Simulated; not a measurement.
# Magnetic state of EuF2 from several starts

Wanted: the moments of EuF2 and the energy of each order that was tried.

Method: PBEsol with U = 6 eV on Eu f; plane-wave spin-polarised DFT, collinear, default PAW files, self-consistent single point.

This is a report of a sequence of runs, with most program output left out.

The database entry behind the starting cell differs from later determinations by our own check (about 0.8 % short), so it need not match the best structure at ambient conditions.

**1. The starting structure**

The structure is cubic, space group Fm-3m (No. 225). The conventional cell has a = 5.796 Å, b = 5.796 Å, c = 5.796 Å, α = 90.00°, β = 90.00°, γ = 90.00°. Nearest to Eu lie 8 F at 2.51 Å. Nearest to F lie 4 Eu at 2.51 Å. Farther neighbours and most contacts between anions are not listed.

**2. Start 1: ferro +**

The first start has every moment pointing the same way.

Input file input.yaml:

```yaml
crystal:
  lattice:
    - [0.0, 2.898, 2.898]
    - [2.898, 0.0, 2.898]
    - [2.898, 2.898, 0.0]
  atoms:
    - { symbol: Eu, position: [0.0, 0.0, 0.0], spin: 7.0 }
    - { symbol: F, position: [0.25, 0.25, 0.25] }
    - { symbol: F, position: [0.75, 0.75, 0.75] }
magnetization:
  spin_polarized: true
kpoints:
  mp_grid: { grid: [10, 10, 10] }
hamiltonian:
  xc: pbesol
  hubbard: { sites: [{ species: Eu, l: f, u_eff: 6.0 }] }
scf:
  occupations: { method: fermi_dirac, width: 0.1 }
checkpoint:
  write: ground.run
  compress: false
  write_wavefunctions: false
  write_every: 100000
```

Command:

```console
$ dft run input.yaml --threads 4 --pin off --max-ram 8192MiB --backend cpu --events-out ev --progress --plain --runs-dir out
```

It took 5.5 s on 4 threads of Arm Neoverse V1, shared host; peak memory 0.46 GiB.

Site moment by atom:

```csv
atom,site moment (μB)
Eu1,6.76
F2,-0.01
F3,-0.01
```

The run ends ferromagnetic, with moments up to 6.76 μB.

**3. Run 2 (antiferro q=(0,0,1/2) +−)**

Wavevectors q are in fractions of the reciprocal vectors of the first cell as typed.

Opposed moments come next; the k mesh has the same density, so that energies compare.

This order needs a doubled cell of 6 atoms.

input.yaml, the sections that differ from step 2:

```yaml
crystal:
  lattice:
    - [0.0, 2.898, 2.898]
    - [2.898, 0.0, 2.898]
    - [5.796, 5.796, 0.0]
  atoms:
    - { symbol: Eu, position: [0.0, 0.0, 0.0], spin: 7.0 }
    - { symbol: Eu, position: [0.0, 0.0, 0.5], spin: -7.0 }
    - { symbol: F, position: [0.25, 0.25, 0.125] }
    - { symbol: F, position: [0.25, 0.25, 0.625] }
    - { symbol: F, position: [0.75, 0.75, 0.375] }
    - { symbol: F, position: [0.75, 0.75, 0.875] }
kpoints:
  mp_grid: { grid: [10, 10, 5] }
# magnetization, hamiltonian, scf, checkpoint: as in step 2
```

Run time: 22 s. Hardware: 4 threads; peak memory 0.8 GiB.

Site moment by atom:

```csv
atom,site moment (μB)
Eu1,6.76
Eu2,-6.76
F3,0.00
F4,0.00
F5,0.00
F6,0.00
```

The run ends antiferromagnetic, with moments up to 6.76 μB, 0.135 meV an atom below the first run in free energy.

**4. Run 3 (antiferro q=(0,1/2,1/2) +−)**

The density is converged from the given moments; the state reached depends on that start.

The cell is doubled to 6 atoms to hold this order.

This run holds the same structure in another cell (b 4.098 → 8.197 Å, c 8.197 → 7.099 Å, α 60.0 → 30.0°, β 60.0 → 54.7°).

input.yaml, the sections that differ from step 3:

```yaml
crystal:
  lattice:
    - [0.0, 2.898, 2.898]
    - [5.796, 0.0, 5.796]
    - [5.796, 2.898, 2.898]
  atoms:
    - { symbol: Eu, position: [0.0, 0.0, 0.0], spin: 7.0 }
    - { symbol: Eu, position: [0.0, 0.5, 0.0], spin: -7.0 }
    - { symbol: F, position: [0.25, 0.0, 0.25] }
    - { symbol: F, position: [0.25, 0.5, 0.25] }
    - { symbol: F, position: [0.75, 0.0, 0.75] }
    - { symbol: F, position: [0.75, 0.5, 0.75] }
kpoints:
  mp_grid: { grid: [10, 5, 10] }
# magnetization, hamiltonian, scf, checkpoint: as in step 3
```

Wall time 25 s (4 threads); peak memory 0.81 GiB.

Site moment by atom:

```csv
atom,site moment (μB)
Eu1,6.76
Eu2,-6.76
F3,0.00
F4,0.00
F5,0.00
F6,0.00
```

The run ends antiferromagnetic, with moments up to 6.76 μB, 0.143 meV an atom below the first run in free energy.

**5. Energies of the orders**

Lowest of the starts tried; no proof of the ground state. Ranking, by row:

```csv
typed order,final state,order kept,energy over the lowest (meV an atom),energy (meV a magnetic atom),largest moment (μB),net moment (μB a cell),atoms
"antiferro q=(0,1/2,1/2) +-",antiferromagnetic,yes,0,0,6.762,0,6
"antiferro q=(0,0,1/2) +-",antiferromagnetic,yes,0.009,0.026,6.762,0,6
ferro +,ferromagnetic,yes,0.143,0.43,6.762,7,3
```

**6. Check by the couplings**

Couplings from a run on the lowest state (constrained moments), the nearest shells, then any above a tenth of the largest J:

```csv
pair,distance (Å),mean J (meV),range within the shell (meV)
Eu–Eu,4.10,-0.0265,0.048
Eu–Eu,5.80,-0.00416,0
Eu–Eu,7.10,2.9e-4,0
Eu–Eu,8.20,1.9e-4,0
Eu–Eu,9.16,1.0e-5,0
Eu–Eu,10.04,3.0e-5,0
```

With E = −Σ J e·e over ordered pairs, summed pair by pair out to 10.84 Å, the orders cost (meV a magnetic atom):

```csv
typed order,self-consistent,from the couplings
"antiferro q=(0,1/2,1/2) +-",0.0,0.0
"antiferro q=(0,0,1/2) +-",0.0,0.3
ferro +,0.4,0.7
```

**7. Outcome**

```json
{"lowest state found": "antiferromagnetic (typed antiferro q=(0,1/2,1/2) +−)", "largest site moment in that state": "6.76 μB", "net moment a cell in that state": "0 μB", "next state": "antiferromagnetic, 0.0257 meV a magnetic atom higher"}
```

In words: Of the runs that finished, the antiferromagnetic state from the start «antiferro q=(0,1/2,1/2) +−» lies lowest, with moments up to 6.76 μB, 0.026 meV a magnetic atom below the next, another antiferromagnetic state. The two lowest states lie so close that the mesh, the functional or spin–orbit coupling could swap them. The moments on Eu change by no more than 1 % between the orders, so they keep their size. The couplings rank the orders as the self-consistent runs do; the largest miss is 0.284 meV, on an order at 0.0257 meV.

Caveats: Only 3 distinct end states were reached, which is no proof of the ground state: further patterns and wavevectors are not in the ranking. The cell is a database entry; whether it is the phase that this substance takes at low temperature was not checked, so the results belong to this structure alone. The 4f shell is half filled, so it carries no orbital moment to first order.

[Logs and program files are shortened in this print: banners, set-up blocks, solver, clock and traceback lines can be left out without a mark of their own.]

[Logs are printed without paths, hosts, clocks, repeated set-up lines and the standing remarks that a program may print on its own settings, such as how far it seeks lower states.]

[Hosts, paths, dates, database ids (printed as entryN), source tags and the programs' standing remarks are cut or masked in the printed files.]

[Where a cell is said to come from a database of computed structures, the database is the Materials Project.]
